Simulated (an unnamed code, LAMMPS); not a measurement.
## Amorphous poly(vinyl chloride) (as short chains C22Cl10H36) at 300 K (136 atoms): a reference run and its variants

Density of this cell: 1.38 g/cm³. The cell holds 136 atoms: 44 C, 20 Cl and 72 H. Its edges and angles: a = 11.638 Å, b = 11.638 Å, c = 11.638 Å, α = 90.0°, β = 90.0°, γ = 90.0°. 2 poly(vinyl chloride) chains of 10 units with methyl end groups placed at random, at 1.38 g/cm³; overlaps pushed apart, then 20 ps at 800 K with MMFF94 bonds, angles, torsions, charges and radii (Halgren, J. Comput. Chem. 17, 490 (1996)) in harmonic and 12-6 forms. Snapshot after 30 ps at 300 K and fixed volume.

Geometry: as in the input.

Reference run: Kohn-Sham DFT, PBE+D3(BJ), PAW (set soft_2), plane waves (unnamed code), cutoff 420 eV, Γ point, gaussian smearing of 0.025 eV.

```
r.m.s. force component                           : 0.8649 eV/Å
pressure                                         : 1.681 GPa
gap (highest filled to lowest empty level) : 5.019 eV
SCF cycles                                       : 8
time                                             : 18 s on 4 threads of Arm Neoverse V2, shared host
```

**Question.** The same geometry is run again with each of these changes. How far do the results move, and how long does each run take?
- functional revPBE+D3(BJ)
- cutoff 200 eV
- support functions low
- dispersion D4
- functional PBEsol+D3(BJ)
- JTH PAW set (930 eV)
- basis.ecutrho_ratio = 9

Each row is set against the plane-wave reference (Kohn-Sham DFT, PBE+D3(BJ), PAW (set soft_2), plane waves; r.m.s. force component 0.865 eV/Å). Energies are set beside the reference only for runs with its functional, potentials and electron count. The program adds a Pulay correction for the finite basis to its stress, so pressure follows the cutoff otherwise than in a code without one. Times are for 4 threads of Arm Neoverse V2, shared host. The reference's time includes ELF and grids, which some other runs skip.

| run | Δ force, r.m.s. (meV/Å) | share of r.m.s. force (%) | Δ energy (meV/atom) | Δ pressure (GPa) | Δ gap (eV) | cycles | time | host memory (GiB) |
| --- | --- | --- | --- | --- | --- | --- | --- | --- |
| reference | - | - | - | - | - | 8 | 18 s | 1.8 |
| functional revPBE+D3(BJ) | 62.9 | 7.28 | - | 0.256 | 0.0835 | 9 | 19 s | 1.8 |
| cutoff 200 eV | 505 | 58.4 | 654 | 3.90 | -0.0384 | 9 | 8.1 s | 0.78 |
| support functions low | 5.48 | 0.634 | -2.75 | -0.0152 | -1.0e-4 | 10 | 68 s | 2.0 |
| dispersion D4 | 2.81 | 0.325 | - | 0.0808 | 0 | 8 | 19 s | 1.8 |
| functional PBEsol+D3(BJ) | 136 | 15.7 | - | -0.788 | -0.0695 | 9 | 18 s | 1.8 |
| JTH PAW set (930 eV) | 8.28 | 0.958 | - | -0.0462 | -0.0058 | 12 | 1.7 min | 6.5 |
| basis.ecutrho_ratio = 9 | 0.003 | 4.0e-4 | -0.0016 | 0 | 0 | 8 | 20 s | 2.7 |

Among the changes of functional, dispersion, potentials or spin set against this reference, functional PBEsol+D3(BJ) moves the forces most, by 136 meV/Å r.m.s. (16 %). Among numerical settings the force difference runs from 0.003 meV/Å (basis.ecutrho_ratio = 9) to 505 meV/Å (cutoff 200 eV). At 136 atoms the run with support functions low takes roughly 3.8 times the time of plane waves (whose run also made extra analyses, so the like-for-like ratio is larger), in 10 SCF cycles against 8. Differences between support functions and plane waves include what basis error the plane-wave run still has. 

[Logs are printed without paths, hosts, clocks, repeated set-up lines and the standing remarks that a program may print on its own settings, such as how far it seeks lower states.]

[Hosts, paths, dates, database ids (printed as entryN), source tags and the programs' standing remarks are cut or masked in the printed files.]

[The MMFF94 radii named for the starting cell were scaled by 0.96; in molecules described by MMFF94, hydrogen bound to N, O or S took a small fixed 12-6 site in their place.]
